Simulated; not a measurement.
# In-plane infrared mode and static permittivity of a CaO (001) film under tension

Rocksalt CaO is not polar: its infrared-active mode, in which the calcium and oxygen sublattices move against each other, has a comfortably positive force constant. A film stretched in the (001) plane loses part of that stiffness for motion in the plane. Anyone who wants a larger permittivity from a simple oxide, or a polar film, needs to know how fast. The questions here are what frequency and static permittivity follow at 4 % tension, and at what strain the centred structure gives way. The first attempt at the permittivity contains an error, which is found and corrected further on.

## Force constant under strain

Let $Q$ be the relative displacement of the sublattices along $x$, in the plane. To second order in $Q$ and lowest order in the coupling to strain, the energy per cell is

$$E=\tfrac12\kappa_0Q^2+\tfrac12\left[g_1\varepsilon_{xx}+g_2(\varepsilon_{yy}+\varepsilon_{zz})\right]Q^2+E_{\rm el}.$$

For this cubic crystal without shear,

$$E_{\rm el}=V\left[\tfrac12C_{11}(\varepsilon_{xx}^2+\varepsilon_{yy}^2+\varepsilon_{zz}^2)+C_{12}(\varepsilon_{xx}\varepsilon_{yy}+\varepsilon_{yy}\varepsilon_{zz}+\varepsilon_{zz}\varepsilon_{xx})\right].$$

The film imposes $\varepsilon_{xx}=\varepsilon_{yy}=X$ and leaves the normal axis free. At $Q=0$, $\partial E/\partial\varepsilon_{zz}=0$ gives $C_{11}\varepsilon_{zz}+2C_{12}X=0$, so $\varepsilon_{zz}=-2(C_{12}/C_{11})X$. The force constant is then

$$\kappa(X)=\frac{\partial^2E}{\partial Q^2}=\kappa_0+\left[g_1+g_2\left(1-\frac{2C_{12}}{C_{11}}\right)\right]X.$$

With reduced mass $\mu$, the equation of motion $\mu\ddot Q=-\kappa Q$ gives $\omega^2=\kappa/\mu$. With the energy cut off at this order, $\omega^2$ is linear in strain. For small strains $\omega$ is then linear too, so the derivation does not say which of the two stays straighter over several per cent. That depends on the higher terms left out here. The centred structure becomes unstable where $\omega^2=0$.

## Line and curvature

| quantity | symbol | value | unit | origin |
| --- | --- | --- | --- | --- |
| strain of the withheld run | $X^*$ | 4 | % | imposed in the run |
| ε∞ in the plane there | $\varepsilon_\infty^*$ | 3.824 | – | computed [1] |

[1] Computed: unnamed code, plane waves and PAW, LDA, linear response at the zone centre, on cells relaxed at the same level.

The frequencies below are computed ones, as is $\varepsilon_\infty^*$, which is taken from the 4 % run itself. The starting structure came from the Crystallography Open Database. The table holds only part of the series: runs at stronger compression, and one between 2 % tension and the withheld strain, are left out of it and of the fits. Frequencies are given as wavenumbers, and $Y=\omega^2/1000$. In the table, $u$ and $w$ are the deviations of $X$ and $Y$ from their means.

Lowest T1u mode polarised in the plane; X = in-plane strain, Y = ω²/1000; u = X less its mean, w = Y less its mean; the sums of the last two columns are S_xx and S_xy (computed: unnamed code, plane waves and PAW, LDA, linear response at the zone centre, on cells relaxed at the same level):

| ω (cm⁻¹) | ε₀ in the plane | ε∞ in the plane | X (%) | Y (10³ cm⁻²) | u | w | u² | u·w |
| --- | --- | --- | --- | --- | --- | --- | --- | --- |
| 342.04 | 12.434 | 3.917 | −2.0 | 116.991 | −2.00 | 31.1168 | 4.000 | −62.23 |
| 316.20 | 13.523 | 3.899 | −1.0 | 99.982 | −1.00 | 14.1078 | 1.000 | −14.11 |
| 290.66 | 14.897 | 3.881 | 0.0 | 84.483 | 0.00 | −1.3912 | 0.000 | 0.00 |
| 265.28 | 16.659 | 3.865 | 1.0 | 70.373 | 1.00 | −15.5012 | 1.000 | −15.50 |
| 239.88 | 19.006 | 3.850 | 2.0 | 57.542 | 2.00 | −28.3322 | 4.000 | −56.66 |
| sum |  |  | 0.0 | 429.371 |  |  | 10.000 | −148.50 |
| mean |  |  | 0.00 | 85.8742 |  |  |  |  |

Minimising $\sum(Y-a-bX)^2$ with respect to $a$ gives $a=\bar Y-b\bar X$. Putting this back and minimising with respect to $b$ gives $b=S_{xy}/S_{xx}$:

$$b=\frac{-148.50}{10.000}=-14.85\ \ (10^3\ \mathrm{cm^{-2}}\text{ per }\%),$$

$$a=85.8742-(-14.85)\times0=85.8742\ \ (10^3\ \mathrm{cm^{-2}}).$$

The straight line gives, at 4 %,

$$\omega^*_{(1)}=\sqrt{1000\,(85.8742-14.85\times4.000)}=162.7\ \mathrm{cm^{-1}},$$

and it reaches zero at

$$X_c^{(1)}=-\frac ab=\frac{85.8742}{14.85}=5.78\ \%.$$

The points do bend. With $Y=Y(0)+bX+cX^2$, adding the values at $\pm2$ % cancels the slope and leaves $8c$:

$$c=\frac{57.542+116.991-2\times84.483}{8}=0.696\ \ (10^3\ \mathrm{cm^{-2}}\text{ per }\%^2).$$

The strains lie symmetrically about zero, so the curvature does not alter the fitted slope. It does raise the intercept $a$, and the parabola must start from the computed $Y(0)$ instead:

$$Y^*=84.483-59.40+11.14=25.08+11.14=36.22,$$

$$\omega^*_{(2)}=\sqrt{1000\times36.22}=190.3\ \mathrm{cm^{-1}}.$$

## Permittivity, first attempt

A softer mode is displaced further by a given field, so the lattice part of the permittivity, $\varepsilon_0-\varepsilon_\infty$, grows as the frequency falls. Scaling its value at rest by the ratio of the frequencies gives

$$\varepsilon_0^*=3.824+(14.897-3.881)\times\frac{290.66}{190.3}=20.65.$$

The same rule can be tried on a row already in the table. From rest to 2 % tension, the lattice part rises from $14.897-3.881$ to $19.006-3.850$, or by about 38 %. The frequency ratio allows only 21 %. The rule fails inside the range of the data, so it cannot be trusted outside it.

## The fault and its repair

The response was tied to the frequency, whereas a static field works against the force constant. In a field $\mathcal E$, with mode charge $\tilde Z$, equilibrium requires $\kappa Q=\tilde Z\mathcal E$. The lattice polarisation is $P=\tilde ZQ/V$, hence

$$\varepsilon_0-\varepsilon_\infty=\frac{P}{\epsilon_{\rm vac}\mathcal E}=\frac{\tilde Z^2}{\epsilon_{\rm vac}V\kappa}=\frac{\tilde Z^2}{\epsilon_{\rm vac}V\mu\,\omega^2}=\frac{S}{\omega^2}.$$

For wavenumbers, the constant $(2\pi c_{\rm light})^2$ is absorbed in $S$. With two atoms in the cell, only one mode is polarised along $x$, and it carries the whole strength.

The inverse square would give a rise of 47 % at 2 % tension. The actual 38 % is nearer to this than to 21 %, and the shortfall means that $S$ itself falls slightly with tension. Holding $S$ at its rest value is thus an approximation that makes the permittivity too large:

$$S=\frac{(14.897-3.881)\times290.66^2}{1000}=930.7\ \ (10^3\ \mathrm{cm^{-2}}),$$

$$\varepsilon_0^*=3.824+\frac{1000\times930.7}{190.3^2}=29.52.$$

## Against the full calculation at 4 %

| quantity | model | reference value | unit | model less reference |
| --- | --- | --- | --- | --- |
| frequency, linear law | 162.7 | 187.9 (a) | cm⁻¹ | −25.2 (−13.4 %) |
| frequency, with the curvature | 190.3 | 187.9 (a) | cm⁻¹ | +2.4 (+1.3 %) |
| static permittivity in the plane | 29.52 | 27.06 (a) | – | +2.5 (+9.1 %) |

(a) Full calculation of the withheld run, as in [1].

The reference is a linear-response calculation at the same LDA level, so the comparison tests the extrapolation and not LDA. Linear response builds $\varepsilon_0$ from these same modes, so $\varepsilon_0-\varepsilon_\infty=S/\omega^2$ holds by construction. What is tested is whether $S$ stays fixed and whether $\omega^2$ extrapolates.

The straight line in $\omega^2$ is too low because it leaves out the positive curvature. A simpler rule, tried only with the outcome known, comes closer than both models. From row to row of the table, $\omega$ itself falls in nearly equal steps: 342.04 − 316.20 = 25.84, 316.20 − 290.66 = 25.54, 290.66 − 265.28 = 25.38 and 265.28 − 239.88 = 25.40, all in cm⁻¹. From rest to the withheld strain is as far as from the first row to the last, so a straight line in $\omega$ takes the same fall off the value at rest: 290.66 − 342.04 + 239.88 = 188.50. That is less than 1 cm⁻¹ above the reference. Most of the curvature in $Y$ is simply that of a squared straight line. Over this range, then, $\omega$ is the straighter quantity, though nothing in the derivation requires it.

The parabola's small excess can also be traced. From row to row of the table, the successive drops in $Y$ shrink by about 1.5, 1.4 and 1.3, where a constant curvature would make them shrink equally. This change of about $-0.12$ per step is six times the coefficient $d$ of a cubic term, so $d\approx-0.02$. The fitted slope has already absorbed $d\sum X^4/\sum X^2=3.4\,d$. The correction to $Y$ at 4 % is therefore $d(4^3-3.4\times4)\approx-1$, which lowers $\omega$ by two to three cm⁻¹. That accounts for the miss in sign and size.

The permittivity is too high because $S$ was held fixed. The table rows show $S$ falling by roughly 3 % for each per cent of tension, or about 12 % at the withheld strain. The slightly high frequency hides some of this, since it lowers the lattice part by about 2.5 %. Growth of the cell cannot explain the whole fall in $S$: even with the normal axis held fixed, the volume would rise by only 8 %, and that axis contracts. The mode charge in the plane must therefore fall too.

For the polar transition, 5.78 % is too early an estimate, because $\omega^2$ falls more and more slowly over the strains computed. The parabola never reaches zero, but it misses only narrowly, and the negative cubic term pulls it down again. With $d\approx-0.02$, and the slope corrected for what it had absorbed, the curve crosses zero near 8 %. This figure hangs on a small cubic term carried far outside the table. A straight line in $\omega$, which also describes the rows well, reaches zero only at about twice 5.78 %. It is unlikely to hold that far: where $\omega^2$ crosses zero with a finite slope, $\omega$ must fall ever more steeply. Between the last row and the withheld strain it already falls faster per cent than between any two neighbouring rows. That points to a transition before the line's zero, but the five rows do not fix where. The runs left out of the fit would determine the cubic term better, yet they too lie far from the crossing.

For a real film, the zero of strain is a further open point. In these runs the relaxed LDA lattice constant is about 2 % smaller than that of the starting structure. It is tempting to count strain from the larger spacing and to expect the softening that much earlier, but this requires LDA to give the right force constant at a given spacing. The measured frequency of unstrained CaO speaks against that: stretching the LDA lattice to the real spacing would soften the mode well below it. The difference in lattice constant is therefore no ground for expecting an earlier transition, and these runs do not settle how the strain scale carries over to a real film. Any estimate of the transition made here also assumes a static, harmonic lattice that keeps its symmetry. Zero-point motion can shift the transition, and a zone-boundary instability or misfit dislocations may intervene before a film reaches such a strain.

Wall times in the study that this comes from, which may hold more runs than are used here (LDA, CaO, 2 atoms, k-mesh 8×8×8, cutoff 420 eV), all on 4 threads of Intel Xeon at 2.50GHz (Skylake/Cascade Lake), shared host:

| run | runs | wall time |
| --- | --- | --- |
| cell relaxation | 18 | 1.5 to 9.7 s each |
| DFPT phonons | 17 | 14 to 40 s each |
